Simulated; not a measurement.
# ZnO (P6_3mc): V_O, q = +2, part 2 of 2

Wanted: the geometry of V_O at charge +2 in ZnO (P6_3mc), and the states that it brings. We take a cell of 72 host atoms with 1 O taken out.

Plane-wave PAW DFT, r2SCAN and PBEsol; relaxation and single points of a defect supercell at fixed charge in a uniform background.

So far. Step 3 (Levels and charges at this geometry): Under r2SCAN at the first k-point of a 2×2×2 shifted mesh, the highest filled state is spread over 47 of 71 atoms, and the lowest empty one, 2.37 eV above it, is spread over 27 of 71 atoms.

**4. Levels and charges at this geometry, PBEsol**

PBEsol on the same structure is run to see how far the result rests on the functional, though not on the errors that semilocal functionals share; the sampling changes too, to one point at (¼, ¼, ¼), so differences hold both changes. This run also reports how far each state near the gap is spread.

The sampling is now one point at (¼, ¼, ¼).

Input file qp2.pbesol/input.yaml:

```yaml
crystal:
  checkpoint: "../qp2.relax.run"
  host: checkpoint
total_charge: 2
basis:
  ecutwfc: 420
  xc_grid: 2
hamiltonian:
  xc: pbesol
  pseudopotentials: { kind: paw, paw: { folder: soft_1 }, xc_functional: pbe }
kpoints:
  mp_grid: { grid: [1, 1, 1], shift: [0.25, 0.25, 0.25] }
scf:
  occupations: { method: fermi_dirac, width: 0.01 }
  max_iter: 60
output:
  forces: true
  eigenvalues: true
  charged_corrections:
    epsilon: [5.3, 5.3, 5.34]
    static_epsilon: [10.07, 10.07, 10.93]
    defect_position: [0.555556, 0.444444, 0.439946]
  eigenstates: { localisation: true }
  populations: true
  band_densities: [{ bands: [v1, v1] }, { bands: [c1, c1] }]
  write_density: true
  write_potential: true
  volumetric_format: npy
checkpoint:
  write: "../qp2.pbesol.run"
  compress: false
  write_wavefunctions: false
  write_every: 100000
```

The run is started by

```bash
$ dft run input.yaml --threads 4 --pin off --max-ram 15073MiB --backend cpu --events-out ev --progress --plain --runs-dir out
```

It took 37 s on 4 threads of Arm Neoverse V2, shared host; peak memory 1.9 GiB.

Under PBEsol at one point at (¼, ¼, ¼) the largest force component on this structure is 0.05 eV/Å.

Under PBEsol at one point at (¼, ¼, ¼), the highest filled state is spread over 48 of 71 atoms, and the lowest empty one, 2.03 eV above it, is spread over 40 of 71 atoms.

Smooth density of the highest filled band in the ac plane at fractional y = 0.444, through the centre, with atoms of Zn and O within 0.45 Å of it.

Ten steps, logarithmic in the rise over the least value, from '_' (-0.04 × 1e-2 Å⁻³) to '@' (7.14 × 1e-2 Å⁻³), each cell a mean:
```
::....==##%%%%##++::....--**%%%%##++::....--**%%%%##++
::....==##@@@@%%**--....--**%%%%%%++::....--##@@@@%%++
::....--++++==++==::....::====::==--......::==++====--
......................................................
..........::==--..........__..----..........__..==--..
........--##%%++::........::**##++..........::##%%**::
..::::..--****::__........::==++::....::::..--****--__
..::--::..............................::--::......__..
....::..................................::............
......................................................
......................................................
......................................................
........::====--::..........................::--==--..
........--++++==::..........................--++++--::
..........::..................................::......
..........____................................____....
........__..----::..........____............__..----::
....::..--##@@**--......................::..--##@@##--
..::--::--####==......::..--##%%++::..::--::--####==..
..------....____......::::::****==....----::....____..
....::::....................______......::::..........
......................................................
......................................................
..::::::----::--::......::----..--::..::::::--::::--::
```
Columns run along a (9.7 Å), rows up along c (10.4 Å). Atoms in or near the plane, at fractional coordinates: Zn at (0.22, 0.25), O at (0.22, 0.44), Zn at (0.22, 0.75), O at (0.22, 0.94), Zn at (0.56, 0.20), Zn at (0.56, 0.76), O at (0.56, 0.95), Zn at (0.89, 0.25), O at (0.89, 0.44), Zn at (0.89, 0.75), O at (0.89, 0.94).

From the caveats of place-levels on the r2SCAN run of this state at a 2×2×2 shifted mesh, each cut to its opening words:

- charge +2: it parts from the run at its places by a charge that spreads by about 2.2 Å along one vector (1.5 Å or more is wide), by its potential at epsilon [5.3, 5.3, [...]
- charge +2: its alignment with the host at atomic sites is doubtful: the mean over the far sites moves by -0.0588 eV from their farther parts to their nearer, more than [...]

**5. Summary of results**

```
charge                                                                     : +2
total moment                                                               : none, the run has no spin polarisation
energy gained in the first finished relaxation of this state as set up     : 2.48 eV, from the randomly displaced start
largest displacement from the ideal sites (r2SCAN)                         : 0.47 Å
atoms nearest to the centre (r2SCAN)                                       : Zn 2.37, Zn 2.38, Zn 2.39, Zn 2.45, O 3.21, O 3.21, O 3.22, O 3.22, O 3.22, O 3.22, O 3.22, O 3.23, O 3.23, O 3.23 Å
highest filled state at the first k-point (r2SCAN, 2×2×2 shifted mesh)     : spread over 47 of 71 atoms
lowest empty state at the first k-point (r2SCAN, 2×2×2 shifted mesh)       : 2.37 eV above it, spread over 27 of 71 atoms
highest filled state at the first k-point (PBEsol, one point at (¼, ¼, ¼)) : spread over 48 of 71 atoms
lowest empty state at the first k-point (PBEsol, one point at (¼, ¼, ¼))   : 2.03 eV above it, spread over 40 of 71 atoms
```

At charge +2 the cell relaxes by 2.48 eV from its start (a figure that depends in part on that start) in its first finished relaxation; after the last one (r2SCAN) atoms stand up to 0.47 Å from the ideal sites; at the first k-point (r2SCAN, 2×2×2 shifted mesh) the highest filled state is spread over 47 of 71 atoms and the lowest empty one lies 2.37 eV above it. place-levels (r2SCAN) holds charge +2 at 0 μB, and puts (+2/+1) at 0.95 eV (no change of the lowest state) above the valence top, with a gap of 1.23 eV. The energy fell by 2.482 eV from the randomly displaced start; against the sites as typed, Zn33 ends farthest off, by 0.47 Å, once the mean shift is taken out. Against a neutral run at the same places, place-levels reads the difference in charge as wide (2.16 Å where it is widest against the cell, wide from 1.46 Å); the carrier so read can be that of either run. What this leaves open (r2SCAN results): r2SCAN makes the gap too small and tends to spread out bound carriers.

[Logs are printed without paths, hosts, clocks, repeated set-up lines and the standing remarks that a program may print on its own settings, such as how far it seeks lower states.]

[Hosts, paths, dates, database ids (printed as entryN), source tags and the programs' standing remarks are cut or masked in the printed files.]

[A defect's name tells the site on which it was built; relaxed atoms can leave that site.]

[For some hosts the program warned that the k-mesh of the response run may be too coarse for force constants and the static dielectric constant; such warnings are not shown here.]
